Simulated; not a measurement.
# Bilayer T-MgBr2: surface electronic structure, part 2 of 3

Wanted: the bands by layer, the work function or ionisation potential, and valence spectra of bilayer T-MgBr2.

DFT, PBEsol, plane-wave PAW, default files, scalar-relativistic.

So far, gap on the k-mesh (eV): step 2 (relaxing the atoms) 4.64.

## (3) Layer-resolved bands, DOS and potential (continued)

A(k,E), middle over k along the path and E. Zero: valence-band maximum.

Ten even steps from '_' (0.02 eV⁻¹) to '@' (3.33 eV⁻¹), each cell a mean:
```
____......::::::::..____________....__............::::..____
__................::..______..::::::::::::::::::::::..______
....................::::::::::....::::::....................
__________________................____....::::..::..________
____________________..........______________________________
____________________________________________________________
____________________________________________________________
____________________________________________________________
____________________________________________________________
____________________________________________________________
____________________________________________________________
____________________________________________________________
__________......::--==++++++==--::::......__________________
----------==++**##%%@@@@@@@@@@%%**++++++++++++======--------
--------==++======++==--::--==++++++++======++++====--------
::----------------::..________..--::::::::--------====----::
======--------::..______________..::::::......__....::======
++++==--==--::::..................::::----::::::::::::--==++
::::::::::....__..................__....::--------------::::
____________________________________________......__________
____________________________________________________________
____________________________________________________________
```
Columns: k along the path (Å⁻¹) from 0 to 2.60; rows upwards: E (eV) from -5.35 to 7.56.

Peaks of A(k,E) at the labelled points: for each region the eleven nearest the zero at most, each over 6 % of that point's highest, and the highest may be left out; weight and spread sum the levels within three half widths or 0.3 eV, so near peaks share levels. Peaks of the spectral function, the first 40 of 63 rows:

```
point  weight on  E (eV)  A (1/eV)  weight near the peak  rms spread of levels (eV)
    K      total   -2.63     5.302                     6                      0.271
    K      total   -2.41     5.147                     6                      0.311
    K      total   -1.93     3.412                     4                      0.278
    K      total   -0.89     4.072                     4                      0.206
    K      total   -0.51     3.962                     4                      0.206
    K      total    6.13     1.839                     2                      0.275
    K      total    6.67     1.891                     2                      0.275
    K        top   -2.39     1.654                  1.84                      0.314
    K        top   -1.95     1.026                  1.28                      0.269
    K        top   -0.89     1.313                  1.22                      0.205
    K        top   -0.51     1.136                  1.22                      0.205
    K        top    6.13     0.633                 0.721                      0.274
    K        top    6.67     0.707                 0.721                      0.274
    K     middle   -2.63     2.323                 2.403                      0.259
    K     middle   -1.79     1.376                 1.428                      0.281
    K     middle   -0.87     1.433                 1.541                      0.204
    K     middle   -0.49     1.676                 1.541                      0.204
    K     middle    6.13     0.564                 0.551                      0.272
    K     middle    6.67      0.47                 0.551                      0.272
    Γ      total   -3.27     1.873                     2                      0.261
    Γ      total   -2.75     1.908                     2                      0.261
    Γ      total   -0.33      8.66                    10                      0.271
    Γ      total   -0.07     9.611                     9                      0.172
    Γ      total    4.65     1.865                     1                          0
    Γ      total    5.27      2.05                     1                          0
    Γ      total    5.95     3.455                     2                      0.001
    Γ      total    7.17     2.821                     2                      0.092
    Γ        top   -3.25     0.572                 0.681                      0.258
    Γ        top   -2.75     0.706                 0.681                      0.258
    Γ        top   -0.87     0.883                 1.323                      0.237
    Γ        top   -0.07     2.822                 2.492                      0.165
    Γ        top    4.65     0.577                 0.305                          0
    Γ        top    5.27     0.753                 0.392                          0
    Γ        top    5.95     0.943                 0.535                      0.001
    Γ        top    7.21      0.87                 0.618                      0.091
    Γ     middle   -3.27      0.72                 0.629                       0.25
    Γ     middle   -2.77      0.49                 0.629                       0.25
    Γ     middle   -0.35     3.995                 4.305                      0.251
    Γ     middle   -0.07     3.932                 3.983                      0.179
    Γ     middle    4.65     0.687                 0.384                          0
```

The DOS has structure finer than the step of the table below, so its rows give means over 1 eV, whole bins alone (the curve runs from -15.6 to 8.42 eV). Peaks (eV: height): total -13.0: 17.8, -3.1: 7.39, -0.5: 16.0, 7.6: 7.75; Br 4p -2.8: 6.47, -0.5: 15.8; Br 4s -13.0: 17.5; Mg 3s -13.5: 0.659, -3.2: 1.19, 5.6: 1.46, 6.1: 2.69; Mg 3p* 6.7: 3.95, 7.6: 7.31.

* holds the states left over by the projection beside any projected weight of its own. The DOS by E, zero at the valence-band maximum; means over each step; values in states/eV/cell:

```csv
E (eV),total,Br 4p,Br 4s,Mg 3s,Mg 3p*
-15,0,0,0,0,0
-14,0.777,0.00526,0.604,0.167,1.3e-5
-13,7.22,0.0406,6.93,0.244,1.7e-4
-12,4.7e-5,0,4.7e-5,0,0
-11,0,0,0,0,0
-10,0,0,0,0,0
-9,0,0,0,0,0
-8,0,0,0,0,0
-7,0,0,0,0,0
-6,0,0,0,0,0
-5,0,0,0,0,0
-4,0.181,0.143,0.00216,0.0350,0.00114
-3,5.86,4.95,0.164,0.674,0.0738
-2,4.10,3.94,0.0151,0.0433,0.103
-1,8.83,8.64,0.0178,0.0297,0.149
0,5.03,4.97,0.00516,0.00460,0.0474
1,0,0,0,0,0
2,0,0,0,0,0
3,0,0,0,0,0
4,0.00125,1.7e-4,2.7e-4,7.3e-4,8.4e-5
5,0.375,0.0635,0.0397,0.208,0.0644
6,3.62,0.643,0.158,1.74,1.08
7,4.07,0.148,0.0246,0.301,3.60
```

Sums over each group's atoms; a table of it gives point samples, which can step over narrow peaks. The DOS of the group by E, zero at the valence-band maximum; 7 of 8 lines; values in states/eV:

| E (eV) | other layers: Br 4p | layer 1: Br 4p | layer 3: Br 4p | other layers: Br 4s | layer 1: Br 4s | layer 3: Br 4s | layer 2: Mg 3s |
| --- | --- | --- | --- | --- | --- | --- | --- |
| -15 | 0 | 0 | 0 | 0 | 0 | 0 | 0 |
| -14 | 1.6e-4 | 1.1e-4 | 5.2e-5 | 0.0345 | 0.0117 | 0.0227 | 0.0121 |
| -13 | 0.0316 | 0.0143 | 0.0173 | 6.84 | 3.65 | 3.20 | 0.0906 |
| -12 | 0 | 0 | 0 | 0 | 0 | 0 | 0 |
| -11 | 0 | 0 | 0 | 0 | 0 | 0 | 0 |
| -10 | 0 | 0 | 0 | 0 | 0 | 0 | 0 |
| -9 | 0 | 0 | 0 | 0 | 0 | 0 | 0 |
| -8 | 0 | 0 | 0 | 0 | 0 | 0 | 0 |
| -7 | 0 | 0 | 0 | 0 | 0 | 0 | 0 |
| -6 | 0 | 0 | 0 | 0 | 0 | 0 | 0 |
| -5 | 0 | 0 | 0 | 0 | 0 | 0 | 0 |
| -4 | 1.7e-5 | 7.8e-6 | 9.3e-6 | 0 | 0 | 0 | 4.2e-6 |
| -3 | 2.94 | 1.39 | 1.55 | 0.126 | 0.0658 | 0.0606 | 0.475 |
| -2 | 1.61 | 0.801 | 0.813 | 0.00656 | 0.00217 | 0.00440 | 0.0229 |
| -1 | 3.83 | 2.18 | 1.65 | 0.00883 | 0.00419 | 0.00464 | 0.0138 |
| 0 | 1.59 | 0.743 | 0.850 | 0.00182 | 2.9e-4 | 0.00153 | 1.0e-3 |
| 1 | 0 | 0 | 0 | 0 | 0 | 0 | 0 |
| 2 | 0 | 0 | 0 | 0 | 0 | 0 | 0 |
| 3 | 0 | 0 | 0 | 0 | 0 | 0 | 0 |
| 4 | 0 | 0 | 0 | 0 | 0 | 0 | 0 |
| 5 | 0.0167 | 0.00988 | 0.00683 | 0.0195 | 0.00896 | 0.0106 | 0.0589 |
| 6 | 0.385 | 0.194 | 0.191 | 0.0978 | 0.0495 | 0.0483 | 1.04 |
| 7 | 0.0397 | 0.0207 | 0.0190 | 0.00916 | 0.00454 | 0.00462 | 0.0694 |
| 8 | 0.0626 | 0.0301 | 0.0325 | 0.00535 | 0.00282 | 0.00253 | 0.0561 |

This run's widths, added to any smearing of the DOS itself: Gaussian 0.35 eV, Lorentzian 0.1 eV plus 0.05 an eV of depth. Intensity against binding energy, zero at the valence-band maximum; values in % of the maximum within 13 eV:

| binding energy (eV) | 21.2 eV | 100 eV | 900 eV | 1486.7 eV | 8047.8 eV |
| --- | --- | --- | --- | --- | --- |
| -1 | 1.28 | 1.40 | 1.34 | 1.35 | 0.881 |
| 0 | 35.4 | 35.1 | 35.5 | 35.5 | 21.5 |
| 1 | 69.7 | 71.5 | 69.5 | 69.4 | 42.0 |
| 2 | 32.8 | 34.0 | 33.2 | 33.2 | 20.4 |
| 3 | 42.7 | 50.7 | 45.9 | 46.1 | 30.2 |
| 4 | 3.12 | 3.86 | 3.44 | 3.47 | 2.35 |
| 5 | 0.747 | 1.12 | 0.938 | 0.962 | 0.790 |
| 6 | 0.369 | 0.773 | 0.586 | 0.617 | 0.624 |
| 7 | 0.225 | 0.741 | 0.507 | 0.548 | 0.664 |
| 8 | 0.153 | 0.874 | 0.550 | 0.608 | 0.839 |
| 9 | 0.111 | 1.21 | 0.720 | 0.810 | 1.22 |
| 10 | 0.0845 | 2.00 | 1.15 | 1.30 | 2.05 |
| 11 | 0.0666 | 4.24 | 2.38 | 2.72 | 4.40 |
| 12 | - | 15.2 | 8.44 | 9.68 | 15.9 |
| 13 | - | 97.5 | 54.0 | 62.0 | 102 |
| 14 | - | 25.2 | 14.0 | 16.1 | 26.3 |
| 15 | - | 5.42 | 3.02 | 3.46 | 5.65 |

Maxima picked by a test of local sharpness, so broad peaks and shoulders can be missing; peaks within 0.45 eV of a curve's cut are left out. Valence peaks, by row:

```
photon energy (eV)  binding energy (eV)  height (% of the maximum within 13 eV)  main shell  its share (%)
              21.2                2.851                                   44.88       Br 4p          99.57
              21.2               0.5008                                     100       Br 4p          99.98
               100                13.05                                   99.49       Br 4s          98.31
               100                2.901                                   52.17       Br 4p          83.61
               100               0.5008                                     100       Br 4p          98.95
               900                13.05                                   55.14       Br 4s          98.78
               900                2.851                                   47.79       Br 4p          93.42
               900               0.5008                                     100       Br 4p          99.71
              1487                13.05                                   63.31       Br 4s             99
              1487                2.851                                   47.98       Br 4p          93.07
              1487               0.5008                                     100       Br 4p           99.7
              8048                13.05                                   104.2       Br 4s          99.63
              8048                2.901                                   31.35       Br 4p          85.27
              8048               0.5008                                   60.43       Br 4p          99.28
```

From the valence-band maximum. Table of planar mean, electrostatic potential by z:

z (Å), planar mean, electrostatic potential (eV) and a bar from the least value:
```
      0.0       7.34 ##############################
      0.5       7.34 ##############################
      1.0       7.34 ##############################
      1.5       7.34 ##############################
      2.0       7.34 ##############################
      2.5       7.34 ##############################
      3.0       7.34 ##############################
      3.5       7.34 ##############################
      4.0       7.34 ##############################
      4.5       7.33 ##############################
      5.0       7.33 ##############################
      5.5       7.30 ##############################
      6.0       7.13 ##############################
      6.5       6.31 ############################
      7.0       1.84 ###################
      7.5      -6.19 ##
      8.0      -6.02 ##
      8.5      -0.86 #############
      9.0      -4.60 #####
      9.5      -3.39 ########
     10.0      -1.85 ###########
     10.5      -7.01 
     11.0      -4.58 #####
     11.5       4.00 #######################
     12.0       6.50 ############################
     12.5       6.27 ############################
     13.0       2.42 ####################
     13.5      -5.91 ##
     14.0      -6.33 #
     14.5      -0.94 #############
     15.0      -4.42 #####
     15.5      -3.62 #######
     16.0      -1.40 ############
     16.5      -6.81 
     17.0      -4.96 ####
     17.5       3.61 ######################
     18.0       6.61 ############################
     18.5       7.19 ##############################
     19.0       7.31 ##############################
     19.5       7.33 ##############################
     20.0       7.33 ##############################
     20.5       7.34 ##############################
     21.0       7.34 ##############################
     21.5       7.34 ##############################
     22.0       7.34 ##############################
     22.5       7.34 ##############################
     23.0       7.34 ##############################
     23.5       7.34 ##############################
     24.0       7.34 ##############################
```

The intensity has structure finer than the step of the table below, so its rows give means over 1 eV, whole bins alone (the curve runs from -15.6 to 1.42 eV). Peaks (eV: height): Br K-beta valence -1.1: 100.0; Br K-beta valence, E along x -1.1: 99.4; Br K-beta valence, E along y -1.1: 99.4; Br K-beta valence, E along z -0.9: 102; Br L3-N1 -13.1: 99.9.

Shapes are the site's partial DOS without matrix elements, which overweights lines from ligand s bands. Intensity against emission energy less the core level's binding energy, zero at the valence-band maximum; means over each step; values in % of the unpolarised maximum:

```
emission energy less the core level's binding energy (eV)  Br K-beta valence  Br K-beta valence, E along x  Br K-beta valence, E along y  Br K-beta valence, E along z  Br L3-N1  Mg L2,3
                                                      -15               1.42                          1.39                          1.39                          1.48      23.6     4.17
                                                      -14               1.71                          1.66                          1.66                          1.82      61.9     23.6
                                                      -13               2.02                          1.96                          1.96                          2.15      93.6     27.8
                                                      -12               2.33                          2.29                          2.29                          2.40      50.4     5.56
                                                      -11               2.75                          2.75                          2.75                          2.76      19.0     1.47
                                                      -10               3.40                          3.41                          3.41                          3.36      9.01    0.731
                                                       -9               4.36                          4.40                          4.40                          4.28      5.21    0.480
                                                       -8               5.84                          5.91                          5.91                          5.70      3.41    0.389
                                                       -7               8.28                          8.40                          8.40                          8.02      2.44    0.396
                                                       -6               12.7                          12.9                          12.9                          12.2      1.90    0.544
                                                       -5               21.5                          22.0                          22.0                          20.5      1.72     1.31
                                                       -4               39.5                          40.5                          40.5                          37.5      2.35     23.2
                                                       -3               65.3                          66.7                          66.7                          62.3      3.63     81.0
                                                       -2               87.5                          89.0                          89.0                          84.6      2.43     17.0
                                                       -1               98.3                          97.5                          97.5                          99.9      1.44     5.68
                                                        0               77.4                          74.7                          74.7                          82.9     0.918     1.45
```

Recipe: projected DOS times atomic cross section and asymmetry factor (linear light, 54.7° from the polarisation), occupied states only, Fermi edge at 300 K, a Lorentzian width of 0.1 eV growing by 0.05 eV per eV of binding energy, and a resolution of 0.35 eV. Each atom is damped by exp[−depth/(λ cos θ)], θ = 45° from the normal, λ from the universal curve. Curves are cut 10 eV under the photon energy, above any shell that the free atom's threshold puts out of reach, or at the lower edge of the window: 11.2 eV at 21.2 eV, 15.6 eV at 100 eV, 15.6 eV at 900 eV, 15.6 eV at 1486.7 eV and 15.6 eV at 8047.8 eV. A star in tables and legends marks shells that hold the states left over by the projection (1.2 % of the filled ones), a stand-in for orbitals that the files don't project on. Matrix elements of the solid and inelastic losses aren't modelled, nor non-dipole terms, which matter above 3 keV.

How the area divides among the shells (%):

```csv
shell,21.2 eV,100 eV,900 eV,1486.7 eV,8047.8 eV
Br 4s,0.0,42.1,29.5,32.6,57.1
Br 4p,99.8,55.1,69.6,66.7,42.5
Mg 3s,0.1,2.5,0.8,0.7,0.5
```

Cross sections used, in Mb an electron:

| shell | 21.2 eV | 100 eV | 900 eV | 1486.7 eV | 8047.8 eV |
| --- | --- | --- | --- | --- | --- |
| Br 4s | - | 0.072 | 0.0031 | 0.0013 | 3.9e-5 |
| Br 4p | 3.2 | 0.032 | 0.0024 | 8.7e-4 | 9.9e-6 |
| Mg 3s | 0.12 | 0.029 | 5.7e-4 | 1.8e-4 | 2.0e-6 |

Regions along c: top from 14.5 to 20.7 Å, middle from 9.9 to 14.4 Å.

States with weight above 0.08 nearest the zero at K of the zone, within the window kept, -3.5 to 7.6 eV (levels that the program groups as degenerate share a row):

```
E (eV)  weight, total  weight, top  weight, middle
 -3.10           1.00         0.26            0.48
 -2.94           1.00         0.33            0.34
 -2.65           2.00         0.48            1.02
 -2.37           2.00         0.72            0.56
 -1.94           1.00         0.31            0.38
 -1.72           1.00         0.25            0.49
 -0.90           2.00         0.67            0.66
 -0.48           2.00         0.55            0.89
  6.12           1.00         0.34            0.31
  6.67           1.00         0.38            0.24
```

States with weight above 0.08 nearest the zero at Γ of the zone, within the window kept, -3.5 to 7.6 eV (levels that the program groups as degenerate share a row):

```
E (eV)  weight, total  weight, top  weight, middle
 -3.27           1.00         0.29            0.40
 -2.75           1.00         0.39            0.23
 -0.91           1.00         0.34            0.32
 -0.42           2.00         0.41            1.18
 -0.34           2.00         0.58            0.83
 -0.09           1.00         0.28            0.42
 -0.06           2.00         0.70            0.60
  0.00           2.00         0.53            0.94
  4.64           1.00         0.30            0.38
  5.27           1.00         0.39            0.21
```

States with weight above 0.08 nearest the zero at M of the zone, within the window kept, -3.5 to 7.6 eV (levels that the program groups as degenerate share a row):

```
E (eV)  weight, total  weight, top  weight, middle
 -3.03           1.00         0.35            0.29
 -2.77           1.00         0.30            0.40
 -1.53           1.00         0.29            0.42
 -1.25           1.00         0.23            0.54
 -1.11           1.00         0.32            0.36
 -1.09           1.00         0.37            0.25
 -0.65           1.00         0.26            0.48
 -0.59           1.00         0.33            0.33
 -0.54           1.00         0.33            0.34
 -0.39           1.00         0.24            0.51
```

The largest force component on a free atom is 0.046 eV/Å, a little over the usual target of 0.03 eV/Å.

Measured cost: 11 s on 4 threads of Arm Neoverse V1, shared host (SCF, states at listed k-points and DOS, PBEsol, MgBr2, 6 atoms, k-mesh 12×12×1, cutoff 420 eV).

(Part 2 of 3 ends here.)

[Logs are printed without paths, hosts, clocks, repeated set-up lines and the standing remarks that a program may print on its own settings, such as how far it seeks lower states.]

[Hosts, paths, dates, database ids (printed as entryN), source tags and the programs' standing remarks are cut or masked in the printed files.]

[Maps of the electrostatic potential energy from the program leave out the sawtooth potential of an applied field or a dipole correction, so their vacuum need not be flat; work functions include it.]
